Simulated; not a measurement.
**Charge state −1 of Cr_Si in SiO2 (P3_121)**

One charge state (−1) of a substitutional impurity in SiO2 (P3_121), run in a cell of 72 host atoms with 1 Si taken out and 1 Cr put in.

Method: plane-wave PAW DFT, r2SCAN; relaxation and single points of a defect supercell at fixed charge in a uniform background.

## (1) The starting structure

The cell holds 72 atoms: 23 Si, 48 O and 1 Cr. Cell: a = 9.842 Å, b = 9.842 Å, c = 10.833 Å, α = 90.0°, β = 90.0°, γ = 120.0°. It derives from SiO2 (space group P3_121). Nearest the centre at fractional (0.266, 0.266, 0.500): Cr10 at 0.00 Å, O9 at 1.61 Å, O14 at 1.61 Å, O16 at 1.62 Å, O4 at 1.62 Å, Si30 at 3.06 Å, Si38 at 3.06 Å, Si12 at 3.06 Å. The cell carries charge −1.

The host's dielectric constants go in as inputs: (2.49, 2.49, 2.52) for the electrons alone, (4.64, 4.64, 4.86) with the ions, computed on the host (DFPT, PBEsol, on the r2SCAN cell), and a cell off the functional's own equilibrium shifts the ionic part.

The cell's shortest repeat is 9.8 Å.

The run is spin-polarised, with the moment locked to 3 μB.

## (2) Geometry, r2SCAN

Random displacements of about 0.05 Å break the site symmetry at the start, so that the relaxation can reach a distorted minimum if there is one. Forces are taken at one point at (¼, ¼, ¼). The cell holds 1 electron more than the neutral one, with a uniform background that keeps it neutral on the whole. The moment is locked at 3 μB to get this spin state; other moments, where tried, are runs of their own.

Contents of qm1_M3.relax/input.yaml:

```yaml
crystal:
  lattice:
    - [9.84220413, 0.0, 0.0]
    - [-4.92110207, 8.52359881, 0.0]
    - [0.0, 0.0, 10.83306953]
  atoms:
    - { symbol: Si, position: [0.26551436, 0.26551436, 0.0] }
    - { symbol: Si, position: [0.0, 0.23448564, 0.33333333] }
    - { symbol: Si, position: [0.23448564, 0.0, 0.16666667] }
    - { symbol: O, position: [0.13451903, 0.2066065, 0.39229212] }
    - { symbol: O, position: [0.2933935, 0.42791253, 0.05895878] }
    - { symbol: O, position: [0.07208747, 0.36548097, 0.22562545] }
    - { symbol: O, position: [0.2066065, 0.13451903, 0.10770788] }
    - { symbol: O, position: [0.36548097, 0.07208747, 0.27437455] }
    - { symbol: O, position: [0.42791253, 0.2933935, 0.44104122] }
    - { symbol: Cr, position: [0.26551436, 0.26551436, 0.5], spin: 3.0 }
    - { symbol: Si, position: [0.0, 0.23448564, 0.83333333] }
    - { symbol: Si, position: [0.23448564, 0.0, 0.66666667] }
    - { symbol: O, position: [0.13451903, 0.2066065, 0.89229212] }
    - { symbol: O, position: [0.2933935, 0.42791253, 0.55895878] }
    - { symbol: O, position: [0.07208747, 0.36548097, 0.72562545] }
    - { symbol: O, position: [0.2066065, 0.13451903, 0.60770788] }
    - { symbol: O, position: [0.36548097, 0.07208747, 0.77437455] }
    - { symbol: O, position: [0.42791253, 0.2933935, 0.94104122] }
    - { symbol: Si, position: [0.26551436, 0.76551436, 0.0] }
    - { symbol: Si, position: [0.0, 0.73448564, 0.33333333] }
    - { symbol: Si, position: [0.23448564, 0.5, 0.16666667] }
    - { symbol: O, position: [0.13451903, 0.7066065, 0.39229212] }
    - { symbol: O, position: [0.2933935, 0.92791253, 0.05895878] }
    - { symbol: O, position: [0.07208747, 0.86548097, 0.22562545] }
    - { symbol: O, position: [0.2066065, 0.63451903, 0.10770788] }
    - { symbol: O, position: [0.36548097, 0.57208747, 0.27437455] }
    - { symbol: O, position: [0.42791253, 0.7933935, 0.44104122] }
    - { symbol: Si, position: [0.26551436, 0.76551436, 0.5] }
    - { symbol: Si, position: [0.0, 0.73448564, 0.83333333] }
    - { symbol: Si, position: [0.23448564, 0.5, 0.66666667] }
    - { symbol: O, position: [0.13451903, 0.7066065, 0.89229212] }
    - { symbol: O, position: [0.2933935, 0.92791253, 0.55895878] }
    - { symbol: O, position: [0.07208747, 0.86548097, 0.72562545] }
    - { symbol: O, position: [0.2066065, 0.63451903, 0.60770788] }
    - { symbol: O, position: [0.36548097, 0.57208747, 0.77437455] }
    - { symbol: O, position: [0.42791253, 0.7933935, 0.94104122] }
    - { symbol: Si, position: [0.76551436, 0.26551436, 0.0] }
    - { symbol: Si, position: [0.5, 0.23448564, 0.33333333] }
    - { symbol: Si, position: [0.73448564, 0.0, 0.16666667] }
    - { symbol: O, position: [0.63451903, 0.2066065, 0.39229212] }
    - { symbol: O, position: [0.7933935, 0.42791253, 0.05895878] }
    - { symbol: O, position: [0.57208747, 0.36548097, 0.22562545] }
    - { symbol: O, position: [0.7066065, 0.13451903, 0.10770788] }
    - { symbol: O, position: [0.86548097, 0.07208747, 0.27437455] }
    - { symbol: O, position: [0.92791253, 0.2933935, 0.44104122] }
    - { symbol: Si, position: [0.76551436, 0.26551436, 0.5] }
    - { symbol: Si, position: [0.5, 0.23448564, 0.83333333] }
    - { symbol: Si, position: [0.73448564, 0.0, 0.66666667] }
    - { symbol: O, position: [0.63451903, 0.2066065, 0.89229212] }
    - { symbol: O, position: [0.7933935, 0.42791253, 0.55895878] }
    - { symbol: O, position: [0.57208747, 0.36548097, 0.72562545] }
    - { symbol: O, position: [0.7066065, 0.13451903, 0.60770788] }
    - { symbol: O, position: [0.86548097, 0.07208747, 0.77437455] }
    - { symbol: O, position: [0.92791253, 0.2933935, 0.94104122] }
    - { symbol: Si, position: [0.76551436, 0.76551436, 0.0] }
    - { symbol: Si, position: [0.5, 0.73448564, 0.33333333] }
    - { symbol: Si, position: [0.73448564, 0.5, 0.16666667] }
    - { symbol: O, position: [0.63451903, 0.7066065, 0.39229212] }
    - { symbol: O, position: [0.7933935, 0.92791253, 0.05895878] }
    - { symbol: O, position: [0.57208747, 0.86548097, 0.22562545] }
    - { symbol: O, position: [0.7066065, 0.63451903, 0.10770788] }
    - { symbol: O, position: [0.86548097, 0.57208747, 0.27437455] }
    - { symbol: O, position: [0.92791253, 0.7933935, 0.44104122] }
    - { symbol: Si, position: [0.76551436, 0.76551436, 0.5] }
    - { symbol: Si, position: [0.5, 0.73448564, 0.83333333] }
    - { symbol: Si, position: [0.73448564, 0.5, 0.66666667] }
    - { symbol: O, position: [0.63451903, 0.7066065, 0.89229212] }
    - { symbol: O, position: [0.7933935, 0.92791253, 0.55895878] }
    - { symbol: O, position: [0.57208747, 0.86548097, 0.72562545] }
    - { symbol: O, position: [0.7066065, 0.63451903, 0.60770788] }
    - { symbol: O, position: [0.86548097, 0.57208747, 0.77437455] }
    - { symbol: O, position: [0.92791253, 0.7933935, 0.94104122] }
  host:
    repeats: [2, 2, 2]
    atoms:
      - { symbol: Si, position: [0.53102872, 0.53102872, 0.0] }
      - { symbol: Si, position: [0.0, 0.46897128, 0.66666667] }
      # ... 7 more atoms of the perfect host
total_charge: -1
basis:
  ecutwfc: 500
  xc_grid: 2
hamiltonian:
  xc: r2scan
  pseudopotentials: { kind: paw, paw: { folder: soft_1 } }
kpoints:
  mp_grid: { grid: [1, 1, 1], shift: [0.25, 0.25, 0.25] }
magnetization:
  spin_polarized: true
  initial_magnetization: 3
  spin_locking: { lock_magnetization: hard }
scf:
  occupations: { method: fixed }
  max_iter: 80
output:
  forces: true
  charged_corrections:
    epsilon: [2.49, 2.49, 2.52]
    static_epsilon: [4.64, 4.64, 4.86]
    defect_position: [0.265514, 0.265514, 0.5]
relax:
  f_tol: 0.02
  max_steps: 80
  random_displacement: { amplitude: 0.05, seed: 2077 }
checkpoint:
  write: "../qm1_M3.relax.run"
  compress: false
  write_wavefunctions: true
  write_every: 100000
```

Launch:

```sh
$ dft run input.yaml --threads 4 --pin off --max-ram 15073MiB --backend cpu --events-out ev --progress --plain --runs-dir out
```

Numbers of over 12 decimals in the logs are rounded to 6 here.

Log:

```text
[... repeated set-up lines and file paths are left out, and long positions are rounded to six places ...]
Warning: This run holds its total moment fixed (magnetization.spin_locking.lock_magnetization: hard) and mixes its density by anderson or broyden (scf.mixing.algorithm, typed or taken by auto). [...]
Engine: dft, aarch64-unknown-linux-gnu
Pseudopotentials: kind: paw
Pseudopotential: Si, paw, valence charge 4, recommended cutoff 500 eV (meta_gga), soft_1/Si.paw
Pseudopotential: O, paw, valence charge 6, recommended cutoff 500 eV (meta_gga), soft_1/O.paw
Pseudopotential: Cr, paw, valence charge 14, recommended cutoff 500 eV (meta_gga), soft_1/Cr.paw
Functional definition: r2SCAN
  parameter k0 = 0.174
  parameter k1 = 0.065
  parameter a1 = 4.9479
  exchange = r2scan_x(k0 = k0, k1 = k1, a1 = a1)
  correlation = r2scan_c
Crystal: 72 atoms, lattice volume = 908.797 Å³
Basis set: ecut = 500 eV, 23025 PW (Γ), exchange–correlation on 144×144×160 points (8 copies of the dense FFT grid, shifted against one another)
Bands: 271, of which v1, the nominal top of the filled ones, is band 198 counted from 1 (197 counted from 0)
Symmetry: 1 space group operations
k-points: 1
Non-local potential: Si, projectors of the file, l = 0: 2, l = 1: 2, l = 2: 1
Non-local potential: O, projectors of the file, l = 0: 2, l = 1: 2, l = 2: 1
Non-local potential: Cr, projectors of the file, l = 0: 3, l = 1: 2, l = 2: 3, l = 3: 1
PAW form: soft (Blöchl's): semilocal exchange-correlation on the pseudo side does not see the compensation charge
PAW frozen core: Si, regenerated for the run's functional (the file was generated under x = pbe(κ = 0.804, μ = 0.219515), c = pbe(β = 0.066725))
PAW frozen core: O, regenerated for the run's functional (the file was generated under x = pbe(κ = 0.804, μ = 0.219515), c = pbe(β = 0.066725))
PAW frozen core: Cr, regenerated for the run's functional (the file was generated under x = pbe(κ = 0.804, μ = 0.219515), c = pbe(β = 0.066725))
PAW one-centre angular grid: Si, 302 points (default); XC on 160 Gauss nodes
PAW one-centre angular grid: O, 302 points (default); XC on 160 Gauss nodes
PAW one-centre angular grid: Cr, 590 points (default); XC on 160 Gauss nodes
Initial density: superposition of atomic densities (chi_scale 0.1, normalization cell, long waves kept (reshape's long-wave potential 0.44 eV rms))
Starting moments: Σ|m| = 3 μB on 1 of 72 sites
Initial wavefunctions: pseudopotential atomic-orbital guess
Functional: x = r2scan, c = r2scan; τ floored in thin density (d = 2e-4 eV/Å³)
SCF iter   1: F=—  HF=-45479.598222 eV  |F-HF|=—  |Δ(HF+E_count)|=         —  Δρ=6.41e-2 (↑6.41e-2 ↓6.40e-2)  dr2=1.51e2  dr2_τ=3.95e0  dr2_m=3.70e-1  M=3.000 μB ∫|m|=3.145 μB  β_m=1.20  ethr=3.10e-3  ⟨swp⟩=4.0  Hψ=1756  notcnv=0  defer=140
preconditioner: auto → Resta (q_TF=auto, 2.375 Å⁻¹)  ε∞=2.6  [insulator: Δε(μ)=0.312 eV  Ē_g=18.883 eV  n_scr=212 (ndim 8)  ℏωp=24.2 eV  f_vac=0.005  ε∞_Penn≈2.6]
spin=Collinear: Resta preconditioning applied to the charge; magnetization (m = ρ↑ − ρ↓) channel mixes plain (no charge-response kernel on spin).
SCF iter   2: F=—  HF=-45451.137123 eV  |F-HF|=—  |Δ(HF+E_count)|=    2.85e1  Δρ=3.24e-2 (↑3.21e-2 ↓3.24e-2)  dr2=4.03e1  dr2_τ=3.86e-1  dr2_m=3.45e-2  M=3.000 μB ∫|m|=3.125 μB  β_m=1.20  ethr=3.10e-3  ⟨swp⟩=4.0  Hψ=981  notcnv=0  defer=143  κ⁻¹=1.0e0(r=1)
SCF iter   3: F=—  HF=-45447.772643 eV  |F-HF|=—  |Δ(HF+E_count)|=    3.36e0  Δρ=1.65e-2 (↑1.64e-2 ↓1.65e-2)  dr2=5.56e0  dr2_τ=1.02e-1  dr2_m=9.44e-3  M=3.000 μB ∫|m|=3.176 μB  β_m=1.20  ethr=3.10e-3  ⟨swp⟩=3.5  Hψ=935  notcnv=0  defer=141  κ⁻¹=6.8e-2(r=2)
SCF iter   4: F=—  HF=-45448.533636 eV  |F-HF|=—  |Δ(HF+E_count)|=   7.61e-1  Δρ=1.83e-2 (↑1.83e-2 ↓1.04e-2)  dr2=4.61e0  dr2_τ=6.72e-2  dr2_m=4.38e-1  M=3.000 μB ∫|m|=3.171 μB  β_m=1.20  ethr=1.41e-3  ⟨swp⟩=3.0  Hψ=573  notcnv=0  defer=143  κ⁻¹=5.7e-2(r=3)
SCF iter   5: F=—  HF=-45448.449306 eV  |F-HF|=—  |Δ(HF+E_count)|=   8.43e-2  Δρ=1.05e-2 (↑1.05e-2 ↓8.80e-3)  dr2=1.69e0  dr2_τ=3.24e-2  dr2_m=1.40e-1  M=3.000 μB ∫|m|=3.127 μB  β_m=1.20  ethr=1.17e-3  ⟨swp⟩=3.0  Hψ=881  notcnv=0  defer=143  κ⁻¹=7.3e-3(r=4)
SCF iter   6: F=—  HF=-45448.768728 eV  |F-HF|=—  |Δ(HF+E_count)|=   3.19e-1  Δρ=5.69e-3 (↑5.69e-3 ↓2.30e-3)  dr2=5.64e-1  dr2_τ=7.64e-3  dr2_m=5.54e-2  M=3.000 μB ∫|m|=3.104 μB  β_m=1.20  ethr=4.29e-4  ⟨swp⟩=2.5  Hψ=969  notcnv=0  defer=140  κ⁻¹=1.7e-3(r=5)
SCF iter   7: F=—  HF=-45448.799553 eV  |F-HF|=—  |Δ(HF+E_count)|=   3.08e-2  Δρ=3.13e-3 (↑3.13e-3 ↓9.96e-4)  dr2=1.92e-1  dr2_τ=1.41e-3  dr2_m=1.76e-2  M=3.000 μB ∫|m|=3.101 μB  β_m=1.20  ethr=1.43e-4  ⟨swp⟩=2.5  Hψ=808  notcnv=0  defer=143  κ⁻¹=2.4e-4(r=6)
SCF iter   8: F=—  HF=-45448.808504 eV  |F-HF|=—  |Δ(HF+E_count)|=   8.95e-3  Δρ=1.04e-3 (↑1.04e-3 ↓5.38e-4)  dr2=1.54e-2  dr2_τ=2.55e-4  dr2_m=1.29e-3  M=3.000 μB ∫|m|=3.095 μB  β_m=1.20  ethr=4.87e-5  ⟨swp⟩=2.0  Hψ=486  notcnv=0  defer=143  κ⁻¹=8.5e-5(r=7)
SCF iter   9: F=—  HF=-45448.814153 eV  |F-HF|=—  |Δ(HF+E_count)|=   5.65e-3  Δρ=4.54e-4 (↑4.54e-4 ↓3.29e-4)  dr2=2.62e-3  dr2_τ=5.26e-5  dr2_m=8.21e-5  M=3.000 μB ∫|m|=3.095 μB  β_m=1.20  ethr=3.91e-6  ⟨swp⟩=2.5  Hψ=808  notcnv=0  defer=143  κ⁻¹=1.3e-5(r=8)
[...]
relax step  15: F+E_penalty+E_count = -45456.33617666 eV  Δ(F+E_penalty+E_count) = -3.846e-4 eV  max|allowed force component| = 8.688e-3 eV/Å  Δτ_max = 0.0078 Å  (9 SCF iters, accepted)
NSCF: frozen V_eff on 1 k-points
the band table was solved once a step of the walk had ended and its energy, with any forces and stress, was formed, with the checks that follow a solve (2896 applications of the Hamiltonian). They found nothing against the state; [...]
iter 1 solved again at ethr=8.56e-12 eV; its pass at ethr=3.10e-3 eV (dr2=3.38e-8 eV) is discarded
SCF iter   1: F=—  HF=-45456.336177 eV  |F-HF|=—  |Δ(HF+E_count)|=         —  Δρ=2.43e-6 (↑2.43e-6 ↓1.68e-6)  dr2=3.37e-8  dr2_τ=1.04e-9  dr2_m=1.39e-9  M=3.000 μB ∫|m|=3.132 μB  β_m=1.20  ethr=8.56e-12  ⟨swp⟩=1.0  Hψ=1506  notcnv=0
SCF iter   2: F=-45456.336177 eV  HF=-45456.336177 eV  |F-HF|=8.17e-8  |Δ(HF+E_count)|=   4.97e-8  Δρ=2.12e-6 (↑2.12e-6 ↓1.49e-6)  dr2=2.55e-8  dr2_τ=7.51e-10  dr2_m=8.92e-10  M=3.000 μB ∫|m|=3.132 μB  ethr=8.54e-12  ⟨swp⟩=3.0  Hψ=1144  notcnv=0
SCF 16 converged in 2 iterations: F = -45456.336177 eV  dr2 = 2.55e-8
NSCF: frozen V_eff on 1 k-points
the band table was solved once a step of the walk had ended and its energy, with any forces and stress, was formed, with the checks that follow a solve (1885 applications of the Hamiltonian). They found nothing against the state; [...]
SCF converged after 2 iterations
Stability not checked: this state was not tested for a lower state beside it, because the mixer in use, unlike msr1, does not test its closes by its own steps (another_mixer; see scf.mixing.algorithm and scf.lower_state_search)
Magnetization: 3.0000 μB (199.0000 up, 196.0000 down)
Absolute magnetization: 3.1390 μB (∫|ρ↑−ρ↓|, with the PAW one-centre terms)
Spin contamination: 0.0130 ħ² per cell (⟨S²⟩ above its minimum at these occupations)
Per-site moments (μB) at R_I (Å): [(1.0810901331959942e-5, 0.666285), (0.00220781, 0.655147), (4.8806941722147935e-5, 0.664085), [... 69 left out ...]
Free energy (F): -45456.336177 eV
Harris-Foulkes:  -45456.336177 eV  (|F-HF|=8.17e-8)
Internal energy: -45456.336177 eV  (E = F + TS)
E sigma→0 (E₀):  -45456.336177 eV
Fermi energy:    5.749750 (↑ 5.749750, ↓ 2.664398) eV
--- Per-component energies (eV) ---
  E_band       = -2225.151316
  E_kinetic    = 9661.889782
  E_local      = -25733.301050  (includes V_loc(G=0)·N_el)
  E_nonlocal   = 3022.653994
  E_hartree    = 9660.428851
  E_xc         = -4786.785935
  E_vxc        = -6343.731397  (∫ρ·V_xc dr)
  E_paw        = -21116.578248  (= ΣΔE_a)
  E_vpaw       = -2551.640552  (= ΣTr[D̂ρ^β])
  E_aug_tail   = 0.013928  (compensation charges beyond the density's cutoff)
  E_vtau       = 398.106270  (kinetic-family band-sum trace: ∫τ·v_τ [+ j·A + Jᵃ·Aᵃ] dr)
  E_ewald      = -16161.094037
  E_core_change = -3.563462  (= ΣΔE_core)
  E_smearing   = -0.000000  (= −TS)
  E_closure    = 0.000000  (closes the sum)
  E_deformation_potential = -11.935281  (in the stress; not in F)
  Σ components = -45456.336177   (vs F -45456.336177, Δ=0.00e0)
--- Forces (eV/Å), atoms counted from 1 ---
  atom   1  Si     0.00331571     0.00124794    -0.00566415
  atom   2  Si    -0.00655999    -0.00058210     0.00076410
  [... 1 atom left out ...]
  atom   4  O     -0.00824669    -0.00223574    -0.00689752
  [... 4 atoms left out ...]
  atom   9  O      0.00035022    -0.00178442     0.00212951
  atom  10  Cr     0.00449766     0.00405066     0.00805704
  [... 1 atom left out ...]
  atom  12  Si    -0.00241628    -0.00148809     0.00321868
  [... 1 atom left out ...]
  atom  14  O     -0.00204137     0.00068141    -0.00322011
  [... 1 atom left out ...]
  atom  16  O     -0.00250586    -0.00228177     0.00535415
  [... 13 atoms left out ...]
  atom  30  Si    -0.00140310     0.00228975     0.00182180
  [... 1 atom left out ...]
  atom  32  O     -0.00035044     0.00249999    -0.00189090
  [... 5 atoms left out ...]
  atom  38  Si     0.00866597     0.00162288    -0.00309141
  [... 34 atoms left out ...]
  max |Σ_I F_I| component: 1.52e-3 eV/Å
--- Charged-cell corrections in eV (Makov–Payne, q = -1.000 e, ε = [4.640, 4.640, 4.860]) ---
  F (periodic)     = -45456.336177  (uncorrected; the corrections below are reported, never added to it)
  E_corr1          = +0.447975  (monopole, q²α_M/2ε̄L, of the cell on which ε is isotropic)
  F Makov-Payne    = -45455.888202  (F + E_corr1; no measured alignment; for a localised charge, not one spread in a band: unchecked)
  no potential alignment in this run, which stands beside a crystal: run the host's input off dft write-host-input, and read the two finished runs by dft place-levels (neither reads a slab, a wire or a sheet, whose cell leaves a vacuum)
--- Band table (eV) ---
  k-point 0 ↑: bands = ["-70.2105", "-40.4975", "-40.4343", "-40.3910", [... 263 left out ...] "14.9161", "14.9832", "15.0534", "15.0993"]
  k-point 0 ↓: bands = ["-66.6765", "-37.2145", "-36.7437", "-36.6679", [... 263 left out ...] "14.9293", "15.0071", "15.0794", "15.1239"]
--- Relaxed structure (15 steps of the walk, 14 accepted, 0 SCFs on fresh bases) ---
  F+E_penalty+E_count = -45456.33617666 eV   max|allowed force component| = 8.688e-3 eV/Å
  atoms:
    - { symbol: Si, position: [0.270837, 0.271149, -0.000161] }
    - { symbol: Si, position: [0.010926, 0.229679, 0.329618] }
    [... 1 atom left out ...]
    - { symbol: O, position: [0.152435, 0.204739, 0.368846] }
    [... 4 atoms left out ...]
    - { symbol: O, position: [0.464398, 0.278412, 0.450574] }
    - { symbol: Cr, position: [0.290274, 0.290486, 0.499817] }
    [... 1 atom left out ...]
    - { symbol: Si, position: [0.229407, 0.011070, 0.670089] }
    [... 1 atom left out ...]
    - { symbol: O, position: [0.278307, 0.464635, 0.549194] }
    [... 1 atom left out ...]
    - { symbol: O, position: [0.204487, 0.152545, 0.630738] }
    [... 13 atoms left out ...]
    - { symbol: Si, position: [0.224375, 0.517113, 0.668202] }
    [... 1 atom left out ...]
    - { symbol: O, position: [0.283978, 0.943336, 0.554469] }
    [... 5 atoms left out ...]
    - { symbol: Si, position: [0.516855, 0.224590, 0.331501] }
    [... 34 atoms left out ...]
```

Run time: 10 min. Hardware: 4 threads of Arm Neoverse V2, shared host; peak memory 3.7 GiB; 40 min of CPU time.

The steps of the relaxation:

| step | energy less that of the first step (eV) | largest force component (eV/Å) |
| --- | --- | --- |
| 1 | 0.0000 | 12.4844 |
| 2 | -4.2189 | 6.9689 |
| 3 | -6.6690 | 1.9121 |
| 4 | -7.1641 | 1.9845 |
| 5 | -7.3626 | 0.3309 |
| 6 | -7.3959 | 0.1549 |
| 7 | -7.3586 | 0.3020 |
| 8 | -7.4301 | 0.0698 |
| 9 | -7.4418 | 0.1221 |
| 10 | -7.4532 | 0.0945 |
| 11 | -7.4707 | 0.3528 |
| 12 | -7.5053 | 0.2104 |
| 13 | -7.5086 | 0.0827 |
| 14 | -7.5146 | 0.0365 |
| 15 | -7.5150 | 0.0087 |

Relaxation step 7 was tried and not accepted.

The atoms that moved most (Å, from the sites as typed, ahead of the random displacement, the mean shift of all atoms taken out):

| atom | dx | dy | dz | length |
| --- | --- | --- | --- | --- |
| O9 | 0.434 | -0.131 | 0.105 | 0.465 |
| O14 | -0.328 | 0.310 | -0.104 | 0.463 |
| O40 | 0.305 | -0.065 | -0.200 | 0.370 |
| O34 | -0.208 | 0.231 | 0.199 | 0.369 |
| O4 | 0.186 | -0.019 | -0.252 | 0.314 |
| O16 | -0.109 | 0.150 | 0.251 | 0.312 |
| Cr10 | 0.122 | 0.210 | 0.000 | 0.242 |
| Si38 | 0.215 | -0.088 | -0.018 | 0.233 |

The largest force component ends at 0.0087 eV/Å, within the tolerance of 0.02 eV/Å. The energy fell by 7.51 eV, counted from the randomly displaced start.

Neighbours of Cr10 at the end:

| atom | distance (Å) |
| --- | --- |
| O4 | 1.850 |
| O16 | 1.850 |
| O9 | 1.855 |
| O14 | 1.855 |
| Si2 | 3.110 |
| Si12 | 3.111 |
| Si38 | 3.188 |
| Si30 | 3.189 |

[end of part 1 of 2]

[Logs are printed without paths, hosts, clocks, repeated set-up lines and the standing remarks that a program may print on its own settings, such as how far it seeks lower states.]

[Hosts, paths, dates, database ids (printed as entryN), source tags and the programs' standing remarks are cut or masked in the printed files.]

[A defect's name tells the site on which it was built; relaxed atoms can leave that site.]

[For some hosts the program warned that the k-mesh of the response run may be too coarse for force constants and the static dielectric constant; such warnings are not shown here.]
